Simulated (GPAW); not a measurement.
# A GW chain in GPAW: MoS2 (2H monolayer)

How does a plane-wave GW calculation on MoS2 (2H monolayer) run from the first input to the gap?

Main program and level: GPAW 26.7.0; PBE and many-body steps on it, plane waves.

**Experimental background.**

- Gap 1.869 eV: optical (excitonic) direct gap at K, PL peak energy, monolayer; micro-photoluminescence, 532 nm excitation; 4.2 K; monolayer (mechanically exfoliated from natural MoS2 onto SiO2/Si) on SiO2/Si (“Temperature induced crossing in the optical bandgap of mono and bilayer MoS2 on SiO2”, 2018, pmc:5876333).

- Gap 1.7 eV: STS gap over single and lateral double sulfur vacancies; scanning tunnelling spectroscopy; 4.3 K; monolayer on graphite (“Probing the Relationship between Defects and Enhanced Mobility in MoS2 Monolayers Grown by Mo Foil”, 2024, arxiv:2405.17373).

- Gap 2.35 eV: quasiparticle gap from STS; scanning tunneling spectroscopy; monolayer (exfoliated monolayer on few-layer hBN, back gate 50 V) on hBN (“Impact of intrinsic and extrinsic imperfections on the electronic and optical properties of MoS2”, 2019, arxiv:1905.01242).

- Gap 1.83 eV: direct optical gap from strongest PL peak at 678.5 nm; photoluminescence, 532 nm; monolayer (CVD-grown triangular monolayer) on SiO2/Si (“Research on the Preparation and Spectral Characteristics of Graphene/TMDs Hetero-structures”, 2020, pmc:7688792).

- Gap 2.4 eV: quasiparticle gap of monolayer from STS; scanning tunnelling spectroscopy; monolayer (CVD-grown on highly oriented pyrolytic graphite, n-type, UHV) on HOPG (“Nanoscale redox mapping at the MoS2-liquid interface”, 2021, pmc:7910562).

This is a selection; 32 further reports are not listed.

## 1. The starting structure

The cell holds 3 atoms: 1 Mo and 2 S. Its edges and angles: a = 3.468 Å, b = 3.468 Å, c = 14.400 Å, α = 90.0°, β = 90.0°, γ = 120.0°. Vacuum lies along c.

The start is a generated structure, not a measured one.

## 2. Relaxation

This step: GPAW 26.7.0; DFT, PBE, plane waves, PAW.

A relaxation at this level of theory: leftover forces would pass straight into the levels.

File run.py:

```python
import json
import numpy as np
from gpaw.mpi import world
from ase import Atoms
from ase.constraints import FixSymmetry
from ase.filters import FrechetCellFilter
from ase.optimize import BFGS
from gpaw import GPAW, PW, FermiDirac

atoms = Atoms(['Mo', 'S', 'S'],
    cell=[[3.4681845800, 0.0000000000, 0.0000000000],
      [-1.7340922900, 3.0035359513, 0.0000000000],
      [0.0000000000, 0.0000000000, 14.4000000000]],
    scaled_positions=[[0.3333333333, 0.6666666667, 0.5000000000],
      [0.6666666667, 0.3333333333, 0.6175784361],
      [0.6666666667, 0.3333333333, 0.3824215639]],
    pbc=(True, True, False))
atoms.set_constraint(FixSymmetry(atoms))
atoms.calc = GPAW(mode=PW(550),
    xc='PBE',
    kpts={'size': (9, 9, 1), 'gamma': True},
    occupations=FermiDirac(0.02),
    convergence={'density': 1e-5},
    txt='relax.txt')
steps = []
opt = BFGS(FrechetCellFilter(atoms, mask=[1, 1, 0, 0, 0, 1]), logfile='bfgs.log')
opt.attach(lambda: steps.append([atoms.get_potential_energy(), atoms.cell[:], atoms.positions.copy(), atoms.get_forces()]))
converged = opt.run(fmax=0.03, steps=50)
res = {'converged': bool(converged), 'steps': steps, 'cell': atoms.cell[:], 'frac': atoms.get_scaled_positions()}

if world.rank == 0:
    with open('result.json', 'w') as f:
        json.dump(res, f, default=lambda x: x.tolist())
```

On the command line:

```
$ mpirun -n 8 gpaw python run.py
```

Numbers of over 12 decimals in the logs are rounded to 6 here.

The log of the run:

```text
Step     Time          Energy          fmax
BFGS:    0       -20.894374        2.869919
BFGS:    1       -21.306794        2.502652
BFGS:    2       -21.980771        1.698406
[...]
BFGS:    7       -22.117769        0.085574
BFGS:    8       -22.118227        0.012023
```

Run time: 68 s. Hardware: 8 MPI ranks of Intel Xeon Platinum 8375C at 2.90GHz (Ice Lake), shared host; peak memory 1.6 GiB; 8 min of CPU time.

Step by step:

| step | energy less that of the first step (eV) | largest force (eV/Å) |
| --- | --- | --- |
| 1 | 0.0000 | 2.7141 |
| 2 | -0.4124 | 2.2397 |
| 3 | -1.0864 | 1.6984 |
| 4 | -1.1790 | 0.0816 |
| 5 | -1.1942 | 0.3062 |
| 6 | -1.2084 | 0.4046 |
| 7 | -1.2192 | 0.2899 |
| 8 | -1.2234 | 0.0856 |
| 9 | -1.2239 | 0.0085 |

The atoms that moved most (Å):

| atom | dx | dy | dz | length |
| --- | --- | --- | --- | --- |
| S2 | 0.000 | 0.000 | -0.130 | 0.130 |
| S3 | 0.000 | 0.000 | 0.130 | 0.130 |

The relaxed structure:

```
Mo S
1.0
     3.18258    0.00000    0.00000
    -1.59129    2.75620    0.00000
     0.00000    0.00000   14.40000
Mo S
1 2
Direct
  0.33333 0.66667 0.50000
  0.66667 0.33333 0.60857
  0.66667 0.33333 0.39143
```

## 3. Ground state

The ground-state density comes first.

File run.py:

```python
import json
import numpy as np
from gpaw.mpi import world
from ase import Atoms
from gpaw import GPAW, PW, FermiDirac

atoms = Atoms(['Mo', 'S', 'S'],
    cell=[[3.1825805774, 0.0000000000, 0.0000000000],
      [-1.5912902887, 2.7561956296, 0.0000000000],
      [0.0000000000, 0.0000000000, 14.4000000000]],
    scaled_positions=[[0.3333333333, 0.6666666667, 0.5000000000],
      [0.6666666667, 0.3333333333, 0.6085687458],
      [0.6666666667, 0.3333333333, 0.3914312542]],
    pbc=(True, True, False))
calc = GPAW(mode=PW(450),
    xc='PBE',
    kpts={'size': (12, 12, 1), 'gamma': True},
    occupations=FermiDirac(0.001),
    nbands=-7,
    convergence={'density': 1e-6, 'bands': -3},
    maxiter=100,
    txt='gs.txt')
atoms.calc = calc
res = {'energy': atoms.get_potential_energy()}
kpts = calc.get_ibz_k_points()
res['kpts'] = kpts
res['eigenvalues'] = [calc.get_eigenvalues(kpt=k) for k in range(len(kpts))]
res['n_electrons'] = calc.get_number_of_electrons()
calc.write('gs.gpw')

if world.rank == 0:
    with open('result.json', 'w') as f:
        json.dump(res, f, default=lambda x: x.tolist())
```

On the command line:

```
$ mpirun -n 8 gpaw python run.py
```

The log of the run:

```text
__  _  _
 | _ |_)|_||  |
 |__||  | ||/\| - 26.7.0

Input parameters:
  mode=PW(ecut=450.000000),
  convergence={'density': 1e-06, 'bands': -3},
  kpts=MonkhorstPack(size=(12, 12, 1), gamma=True),
  maxiter=100,
  nbands=-7,
  occupations=Occupations(name='fermi-dirac', width=0.001, fixmagmom=False),
  xc=XC(name='PBE')
  [... matrices ...]
Diagonalizing LCAO Hamiltonian
Converting LCAO to pw mode

           S

        Mo

           S

Atoms  # Å, Bohr magnetons
|   | symbol |         x |        y |        z |    initial magnetic moments |
| 0 |     Mo | -0.000000 | 1.837464 | 7.200000 | ( 0.0000,  0.0000,  0.0000) |
| 1 |      S |  1.591290 | 0.918732 | 8.763390 | ( 0.0000,  0.0000,  0.0000) |
| 2 |      S |  1.591290 | 0.918732 | 5.636610 | ( 0.0000,  0.0000,  0.0000) |

Unit cell  # Å
| periodic |         x |        y |         z |   lengths |     angles |
|      yes |  3.182581 | 0.000000 |  0.000000 |  3.182581 |  90.000000 |
|      yes | -1.591290 | 2.756196 |  0.000000 |  3.182581 |  90.000000 |
|       no |  0.000000 | 0.000000 | 14.400000 | 14.400000 | 120.000000 |

Number of symmetries: 12
Symmetry operations  # r_c * U_cc + t_c -> r_c
|    | kind |            matrix            |
|  0 |  σ   |  1, 1, 0,  0,-1, 0,  0, 0, 1 |
|  1 |  C2  |  1, 1, 0,  0,-1, 0,  0, 0,-1 |
|  2 |  E   |  1, 0, 0,  0, 1, 0,  0, 0, 1 |
|  3 |  σ   |  1, 0, 0,  0, 1, 0,  0, 0,-1 |
|  4 |  C3  |  0, 1, 0, -1,-1, 0,  0, 0, 1 |
|  5 |  S3  |  0, 1, 0, -1,-1, 0,  0, 0,-1 |
|  6 |  σ   |  0,-1, 0, -1, 0, 0,  0, 0, 1 |
|  7 |  C2  |  0,-1, 0, -1, 0, 0,  0, 0,-1 |
|  8 |  σ   | -1, 0, 0,  1, 1, 0,  0, 0, 1 |
|  9 |  C2  | -1, 0, 0,  1, 1, 0,  0, 0,-1 |
| 10 |  C3  | -1,-1, 0,  1, 0, 0,  0, 0, 1 |
| 11 |  S3  | -1,-1, 0,  1, 0, 0,  0, 0,-1 |

BZ-sampling:
  Number of BZ points: 144
  Number of IBZ points: 19

  Monkhorst-Pack size: [12, 12, 1]
  Monkhorst-Pack shift: [0.041667, 0.041667, 0.0]

K-points  # in reciprocal-cell coordinates
|     |                                coordinates |     weight |
|   0 | ( -0.00000000,  -0.00000000,   0.00000000) | 0.00694444 |
|   1 | (  0.08333333,  -0.00000000,   0.00000000) | 0.04166667 |
|   2 | (  0.16666667,  -0.08333333,   0.00000000) | 0.04166667 |
|   3 | (  0.16666667,  -0.00000000,   0.00000000) | 0.04166667 |
|   4 | (  0.25000000,  -0.08333333,   0.00000000) | 0.08333333 |
|   5 | (  0.25000000,  -0.00000000,   0.00000000) | 0.04166667 |
|   6 | (  0.33333333,  -0.16666667,   0.00000000) | 0.04166667 |
|   7 | (  0.33333333,  -0.08333333,   0.00000000) | 0.08333333 |
|   8 | (  0.33333333,  -0.00000000,   0.00000000) | 0.04166667 |
|   9 | (  0.33333333,   0.33333333,   0.00000000) | 0.01388889 |
| ... |                                            |            |
|  18 | (  0.50000000,   0.50000000,   0.00000000) | 0.02083333 |

Plane wave coefficients: 2797
Cutoff: 450.000000 eV

Spin-components: 1 (collinear spins)
Bands:           20
Projectors:      16
Spin-degeneracy: 2
Datatype:        complex128

  Storage: CPU
  Wave functions: 17_005_760 bytes (2_125_720 per core)
  Projectors: 19_556_624 bytes (2_444_578 per core)
  [... matrices ...]
Parallelization:
  kpt:    4
  domain: 2
  band:   1

Density:
  Valence electrons: 26.0
  Components: 1
  Grid points: [16 16 72]
  Charge: 0.0  # |e|

Potential:
  Grid points: [16 16 72]

species:
  Mo:
    name:    Molybdenum
    Z:       42.0
    valence: 14
    core:    28
    charge:  0.0  # [|e|]
    compensation charges:
      type: gauss
      rc: 0.38  # [Å]
      lmax: 2
    cutoffs:
      filter: 2.16  # [Å]
      core: 1.42  # [Å]
    projectors
    | kind |    occ | energy [eV] | rcut [Å] |
    |   4s |  2.000 |     -64.307 |    1.238 |
    |   5s |  1.000 |      -4.084 |    1.238 |
    |   4p |  6.000 |     -38.491 |    1.296 |
    |   5p |  0.000 |      -1.044 |    1.296 |
    |   4d |  5.000 |      -3.754 |    1.296 |
    |    d |        |      23.458 |    1.296 |

    Using partial waves for Mo as LCAO basis

  S:
    name:    Sulfur
    Z:       16.0
    valence: 6
    core:    10
    charge:  0.0  # [|e|]
    compensation charges:
      type: gauss
      rc: 0.24  # [Å]
      lmax: 2
    cutoffs:
      filter: 1.77  # [Å]
      core: 1.66  # [Å]
    projectors
    | kind |    occ | energy [eV] | rcut [Å] |
    |   3s |  2.000 |     -17.254 |    0.974 |
    |   3p |  4.000 |      -7.008 |    0.979 |
    |    s |        |       9.957 |    0.974 |
    |    p |        |      20.203 |    0.979 |
    |    d |        |       0.000 |    0.900 |

    Using partial waves for S as LCAO basis

Reference energy: -131849.312427  # eV

eigensolver:
  PPCG
  Converge bands: -3
  niter=2

density mixing:
  MSR1-Mixer
  Pratt-step length: 0.05
  Maximum mixing coefficient: 0.75
  Old densities: 10
  SVD Regularization: 0.005
  Good broyden scale: 1.0
  Trust region scale: 1.0
  Backstep threshold: 4.0
  History deletion threshold: 6.0
  Fourier metric: weight=20.0, sigma=0.015

occupation numbers:
  Fermi-Dirac:
    width: 0.0010  # eV

poisson solver:
  ecut: 3600.000000  # eV

xc functional:
  name: PBE with 2 nearest neighbor stencil

Initialization done in: 2.843 s

convergence criteria:
- Maximum integral of absolute [dens]ity change: 1e-06 electrons / valence electron
- Maximum [total energy] change in last 3 cyles: 0.0005 eV / valence electron
- Maximum integral of absolute [eigenst]ate change: 4e-08 eV^2 / valence electron
maximum number of iterations: 100

SCF iterations
|iter     |     time |      energy | eigst |  dens |
|iter:   1|  |  -23.776532 | +0.73 |       |
|iter:   2|  |  -23.221039 | -0.85 | -0.97 |
|iter:   3|  |  -22.118594 | -0.68 | -1.04 |
|iter:   4|  |  -22.101399 | -1.86 | -1.51 |
|iter:   5|  |  -22.103243 | -2.48 | -1.81 |
|iter:   6|  |  -22.101476c| -3.03 | -2.36 |
|iter:   7|  |  -22.101404c| -4.16 | -2.89 |
|iter:   8|  |  -22.101401c| -5.27 | -3.41 |
|iter:   9|  |  -22.101401c| -6.45 | -4.25 |
|iter:  10|  |  -22.101401c| -7.35 | -4.81 |
|iter:  11|  |  -22.101401c| -8.00c| -5.61 |
|iter:  12|  |  -22.101401c| -8.34c| -6.34c|

Converged in 12 steps
SCF loop duration: 5.077 s (0.423 s/step)
Energy contributions relative to reference atoms: (reference = -131849.312427)
  [... matrices ...]
Energy contributions:
  Kinetic:          -2.491066
  Coulomb:          -4.179138
  Zero:             -0.172463
  External:          0.000000
  Xc:              -15.258734
  Entropy:          -0.000000
  Spinorbit:         0.000000
  ----------------------------
  Free energy:     -22.101401
  Extrapolated:    -22.101401

dipole moment: (0.567734, -0.327780, 0.000004)  # |e|*Ang

Fermi level: 1.281
Eigenvalues  # (at kpt = [-0.000, -0.000, 0.000])
| band index |      eig [eV] | occ [0-2] |
|          0 |       -61.165 |     2.000 |
|        ... |               |           |
|          5 |       -13.021 |     2.000 |
|          6 |        -5.803 |     2.000 |
|          7 |        -2.818 |     2.000 |
|          8 |        -2.818 |     2.000 |
|          9 |        -2.006 |     2.000 |
|         10 |        -1.715 |     2.000 |
|         11 |        -1.715 |     2.000 |
|         12 |        -0.245 |     2.000 |
|         13 |         2.515 |     0.000 |
|         14 |         2.515 |     0.000 |
|         15 |         2.760 |     0.000 |
|         16 |         2.760 |     0.000 |
|         17 |         5.062 |     0.000 |
|         18 |         5.690 |     0.000 |
|         19 |         6.030 |     0.000 |

Gap: 1.655 eV
Transition (v -> c):
  (s=0, k=0, n=12, [-0.00, -0.00, 0.00]) -> (s=0, k=9, n=13, [0.33, 0.33, 0.00])
Direct/indirect transitions are different
Direct gap: 1.666 eV
Transition at: (s=0, k=9, n=12, [0.33, 0.33, 0.00])
vacuum-level: 5.709  # V
# Writing to gs.gpw (mode='')
  [... matrices ...]
```

Elapsed: 12 s, on 8 MPI ranks; peak memory 1.3 GiB.

Numbers from this step:

```
total energy               : -22.10 eV
gap                        : 1.655 eV
k of the valence top       : 0, 0, 0
k of the conduction bottom : 0.3333, 0.3333, 0
least direct gap           : 1.666 eV
```

The gap is indirect, with the least direct gap 0.011 eV higher.

## 4. Empty states on the mesh, 9×9×1 mesh, 215 bands

The sums over transitions need many empty states on a uniform mesh; this step solves for them.

File run.py:

```python
import json
import numpy as np
from gpaw.mpi import world
from gpaw import GPAW

calc = GPAW('gs.gpw').fixed_density(kpts={'size': (9, 9, 1), 'gamma': True},
    parallel={'domain': 1, 'band': 1},
    txt='nscf.txt')
calc.diagonalize_full_hamiltonian(nbands=215)
calc.write('full.gpw', mode='all')
res = {}
kpts = calc.get_ibz_k_points()
res['kpts'] = kpts
res['eigenvalues'] = [calc.get_eigenvalues(kpt=k) for k in range(len(kpts))]
res['n_electrons'] = calc.get_number_of_electrons()

if world.rank == 0:
    with open('result.json', 'w') as f:
        json.dump(res, f, default=lambda x: x.tolist())
```

On the command line:

```
$ mpirun -n 8 gpaw python run.py
```

The log of the run:

```text
Diagonalizing LCAO Hamiltonian
Converting LCAO to pw mode
convergence criteria:
- Maximum integral of absolute [eigenst]ate change: 4e-08 eV^2 / valence electron
maximum number of iterations: 100

SCF iterations
|iter     |     time |      energy | eigst |  dens |
|iter:   1|  |             | +0.59 |       |
|iter:   2|  |             | -0.81 |       |
|iter:   3|  |             | -1.90 |       |
[...]
|iter:   9|  |             | -6.56 |       |
|iter:  10|  |             | -7.16 |       |
|iter:  11|  |             | -7.60c|       |
SCF steps: 11
  __  _  _
 | _ |_)|_||  |
 |__||  | ||/\| - 26.7.0

Input parameters:
  mode=PW(ecut=450.000000),
  convergence={'density': 1e-06, 'bands': -3},
  gpts=array([16, 16, 72]),
  kpts=MonkhorstPack(size=(9, 9, 1), gamma=True),
  maxiter=100,
  nbands=20,
  occupations=Occupations(name='fermi-dirac', width=0.001, fixmagmom=False),
  parallel={'domain': 1, 'band': 1},
  xc=XC(name='PBE')
Matrix size: 2797x2797
# Writing to full.gpw (mode='all')
  [... matrices ...]

timing:  # [seconds]
  Total: 42.664  # ━━━━━━━━━━━━━━━━━━━━━━━━━━━━━━━━━━━━━━━━━━━━━━━━━━━━━━━━━━
```

Wall time 51 s (8 MPI ranks); peak memory 5.1 GiB.

This step gave:

```
gap                                                           : 1.655 eV
k of the valence top                                          : 0, 0, 0
k of the conduction bottom                                    : 0.3333, 0.3333, 0
least direct gap                                              : 1.666 eV
k points computed                                             : 12
lowest point of the top converged band, above the valence top : 76.6465 eV
```

On this mesh the gap is 1.655 eV.

(Continued in part 2 of 2.)

[Paths, hosts, dates, memory and timing lines, banners, echoed tables and standing remarks are left out of the program output.]

[Logs are printed without paths, hosts, clocks, repeated set-up lines and the standing remarks that a program may print on its own settings, such as how far it seeks lower states.]

[Runs of the session that timed out or met a known fault of the program may be left out.]

[Hosts, paths, dates, database ids (printed as entryN), source tags and the programs' standing remarks are cut or masked in the printed files.]
